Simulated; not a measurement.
# CaO (Lime, Fm-3m): modes against biaxial strain in the (111) plane, part 3 of 3

Aim: how do the optical modes of CaO (Lime, Fm-3m) shift and split under this strain?

DFT LDA, scalar-relativistic, plane waves, PAW; PAW set soft_1.

So far, mean static dielectric tensor (ions relaxed, fixed cell): step 4 (zone-centre response at rest) 14.9; step 6 (strain 4 %) 18.1.

## Step 8: Zone-centre modes of the member: biaxial strain of -4 % in the (111) plane

The zone-centre modes follow for biaxial strain of -4 % in the (111) plane, with the response to a field.

Contents of input.yaml:

```yaml
crystal:
  lattice:
    - [0.1028818422, 2.3624151723, 2.3624151723]
    - [2.3624151723, 0.1028818422, 2.3624151723]
    - [2.3624151723, 2.3624151723, 0.1028818422]
  atoms:
    - { symbol: O, position: [0.5, 0.5, 0.5] }
    - { symbol: Ca, position: [0.0, 0.0, 0.0] }
kpoints:
  mp_grid: { grid: [8, 8, 8] }
hamiltonian:
  xc: lda
  pseudopotentials: { kind: paw, paw: { folder: soft_1 }, xc_functional: pbe }
scf:
  occupations: { method: fixed }
output:
  eigenvalues: true
phonons:
  method: dfpt
  dielectric: true
  rigid_motions: translations
```

Started as:

```bash
$ dft run input.yaml --threads 4 --pin off --max-ram 10240MiB --backend cpu --events-out ev --progress --plain --runs-dir out
```

Numbers of over 12 decimals in the logs are rounded to 6 here.

What it wrote:

```text
[...]
Crystal: 2 atoms, lattice volume = 24.648 Å³
Basis set: ecut = 420 eV, 495 PW (Γ), exchange–correlation on 48×48×48 points (8 copies of the dense FFT grid, shifted against one another)
Bands: 12, of which v1, the nominal top of the filled ones, is band 8 counted from 1 (7 counted from 0)
Symmetry: 12 space group operations
k-points: 150 of 512 (irreducible under 2 space group operations, time reversal used)
[...]
optical modes at Γ + LO–TO along q̂ = [1.0000, 0.0000, 0.0000]:
      ω (cm⁻¹)  modes    IR ((D/Å)²/amu)
[...]
optical modes at Γ + LO–TO along q̂ = [0.0000, 1.0000, 0.0000]:
      ω (cm⁻¹)  modes    IR ((D/Å)²/amu)
[...]
603.58      1            11.7384
  optical modes at Γ + LO–TO along q̂ = [0.0000, 0.0000, 1.0000]:
      ω (cm⁻¹)  modes    IR ((D/Å)²/amu)
        323.01      1            11.3388
        332.34      1            12.0158
        603.58      1            11.7384
[key lines of the parts left out:]
SCF converged after 8 iterations
Free energy (F): -2331.574212 eV
Fermi energy:    8.805260 eV
```

The job ended after 28 s (4 threads of Intel Xeon at 2.50GHz (Skylake/Cascade Lake), shared host; peak memory 0.5 GiB; 69 s of CPU time).

This step gave:

```yaml
sum_rule_residual_before_enforcement: 1.41e-4 eV/Å²
miss_of_the_charge_sum_rule: 3.35e-4 e
estimated_error_of_the_dielectric_tensor: 0.009005
estimated_error_of_the_born_charges: 0.01063 e
highest_optical_mode_at_the_zone_centre_no_lo_to_term: 337.5 cm⁻¹
lowest_optical_zone_centre_mode: 323.0 cm⁻¹
mean_high_frequency_dielectric_constant: 3.946
largest_born_charge_third_of_the_trace: -2.407 e
mean_static_dielectric_constant: 13.36
top_of_the_zone_centre_spectrum_with_the_field: 603.6 cm⁻¹
```

Without the LO-TO term. Patterns of degenerate modes are one choice out of their space. Modes at Γ, with each element's share of the kinetic energy:

```
mode  frequency (cm⁻¹)  symmetry  O %  Ca %
   1               0.0  acoustic   29    71
   2               0.0  acoustic   29    71
   3               0.0  acoustic   29    71
   4             323.0        Eu   71    29
   5             323.0        Eu   71    29
   6             337.5       A2u   71    29
```

Transverse modes. Infrared lines, with heights relative to the strongest:

```
position (cm⁻¹)  label  relative intensity
            323     Eu                 100
            338    A2u                  55
```

Without the LO-TO term the lowest optical mode is real, 323 cm⁻¹, and the highest lies at 337.5 cm⁻¹.

Between step 4 and this run (strain -4 %) the value for the mean static dielectric tensor (ions relaxed, fixed cell) moves from 14.9 to 13.4 (-10 %).

## Step 9: The series together

The members are set side by side, also those not shown above.

Stress is positive in compression; energies are extrapolated to zero smearing, and E0 is that at rest; the axis is the normal of the plane; the edges not held and the atoms are relaxed in each cell. State of the crystal along the series:

```
strain (%)  in-plane stress (GPa)  free strain along [111] (%)  E - E0 (meV/atom)  gap on mesh (eV)  ε∞ along the axis  ε∞ across the axis, mean  ε0 along the axis  ε0 across the axis, mean  largest Born charge in size, a third of the trace (e)
        -4                  11.93                        2.557              36.93             3.279              4.034                     3.902              13.46                     13.31                                                  2.407
        -3                   8.67                        1.916              20.41             3.333              3.989                     3.893              13.73                     13.59                                                  2.397
        -2                  5.602                        1.277              8.924             3.379              3.948                     3.886              14.05                     13.94                                                  2.388
        -1                  2.712                       0.6381              2.223             3.417              3.912                     3.883              14.43                     14.37                                                  2.381
         0              -0.002753                            0                  0             3.449              3.881                     3.881               14.9                      14.9                                                  2.375
         1                 -2.547                      -0.6431              2.158              3.42              3.855                     3.883              15.43                     15.52                                                  2.369
         2                 -4.929                        -1.29              8.272             3.389              3.833                     3.887              16.07                     16.27                                                  2.365
         3                 -7.152                       -1.944              18.23             3.355              3.815                     3.893              16.83                     17.17                                                  2.362
         4                  -9.22                       -2.608              31.72             3.319              3.801                     3.902              17.72                     18.25                                                   2.36
```

Without the LO-TO term; optical modes are counted from below at rest and tracked from member to member by their patterns, and modes that stay within 0.3 cm⁻¹ of each other stand once; labels, where given, are those at rest; the edges not held and the atoms are relaxed in each cell. Optical modes along the series:

```
strain (%)  optical mode 1 T1u, singlet (cm⁻¹)  optical mode 2 T1u, doublet (cm⁻¹)
        -4                               337.5                                 323
        -3                               325.8                               315.8
        -2                               314.1                                 308
        -1                               302.4                               299.6
         0                               290.7                               290.7
         1                                 279                               281.2
         2                               267.3                               271.2
         3                               255.6                               260.7
         4                                 244                               249.7
```

Value and slope at zero strain of a cubic (a lower polynomial where under five rows exist) through the rows within 2 % of rest. Slopes at rest:

```
                       mode  frequency (cm⁻¹)  shift per percent of strain (cm⁻¹)  shift per GPa of compressive stress (cm⁻¹)
optical mode 1 T1u, singlet             290.7                              -11.69                                        4.45
optical mode 2 T1u, doublet             290.7                               -9.21                                         3.5
```

## Step 10: Summary of results

- members: 9
- highest optical mode at the zone centre (no LO-TO term), at rest: 290.7 cm⁻¹
- biaxial modulus in the (111) plane: 263 GPa
- optical mode 1 T1u, singlet, shift per percent: -11.69 cm⁻¹
- optical mode 2 T1u, doublet, shift per percent: -9.21 cm⁻¹

The stress changes by 2.63 GPa for each percent, a biaxial modulus of 263 GPa in the (111) plane. For each percent the free edge responds with -0.64 %. The strain lowers the symmetry: the level at 290.7 cm⁻¹ splits, into 337.5 and 323.0 cm⁻¹ at -4 %. The fastest shift in the table of slopes is -11.7 cm⁻¹ for each percent (optical mode 1 T1u, singlet), or 4.5 cm⁻¹ for each GPa of compressive stress. For small strain, the measured shift of a line that Raman or infrared light can see, divided by its slope, estimates the stress, if the state of stress is of this kind. For infrared-active modes these slopes hold for the transverse lines; longitudinal ones carry the field and shift otherwise. These are harmonic frequencies at zero temperature: anharmonic shifts, linewidths and thermal expansion are left out. The PAW files were made for PBE; the program adapts parts of them to the functional of the run, but their partial waves stay those of PBE, an approximation that was not tested in this session. Only the zone centre was solved, so an instability at another wavevector cannot show here.

[Logs are printed without paths, hosts, clocks, repeated set-up lines and the standing remarks that a program may print on its own settings, such as how far it seeks lower states.]

[Hosts, paths, dates, database ids (printed as entryN), source tags and the programs' standing remarks are cut or masked in the printed files.]
